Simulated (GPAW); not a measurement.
Entries from a set of simulations; values are calculated unless marked as measured.

## BP (P6_3mc): G0W0 with GPAW, start to end

Symmetry: P6_3mc, No. 186, hexagonal system. Conventional cell: a = 3.188 Å, b = 3.188 Å, c = 5.290 Å, α = 90.00°, β = 90.00°, γ = 120.00°. B has 4 P at 1.96 to 1.98 Å nearest. Nearest to P lie 4 B at 1.96 to 1.98 Å. Farther neighbours are not listed.

```yaml
method: DFT, LDA, plane waves, PAW (and 1 further level or step)
program: GPAW 26.7.0
settings_of_one_run: cutoff 600 eV, GPAW PAW setups 1.2.1 data release, 3×3×2 k-mesh, nbands 115
cost: 4 runs, 36 s in all on 4 MPI ranks of Arm Neoverse V1, shared host (the runs of this entry)
notes: The cell and positions are those that the Materials Project relaxed with its own functionals (PBE, PBE+U or r2SCAN), kept fixed. This is not the form that BP usually takes at ambient conditions. Bands and cutoff are finite, so the gap is not at the basis limit. The miss can reach some tenths of an eV and take either sign; the mesh is an error of its own. The 3×3×2 mesh is coarse for this cell, which bears on the long-range parts of exchange and screening.
lda_gap: 0.91 eV, indirect
g0w0_gap_on_the_mesh: 1.49 eV
gw_settings: 3×3×2 mesh, 105 bands, screening to 100 eV, Godby-Needs plasmon pole
known_limits: not at the basis limit; coarse k mesh
```

G0W0 moves the gap on the mesh from 0.91 eV to 1.49 eV (+0.58 eV), with Z of 0.80 and 0.82 at the edges. Only 2 of the mesh's irreducible points were corrected, so a valley elsewhere could overtake.

[Paths, hosts, dates, memory and timing lines, banners, echoed tables and standing remarks are left out of the program output.]

[Logs are printed without paths, hosts, clocks, repeated set-up lines and the standing remarks that a program may print on its own settings, such as how far it seeks lower states.]

[Runs of the session that timed out or met a known fault of the program may be left out.]

[Hosts, paths, dates, database ids (printed as entryN), source tags and the programs' standing remarks are cut or masked in the printed files.]
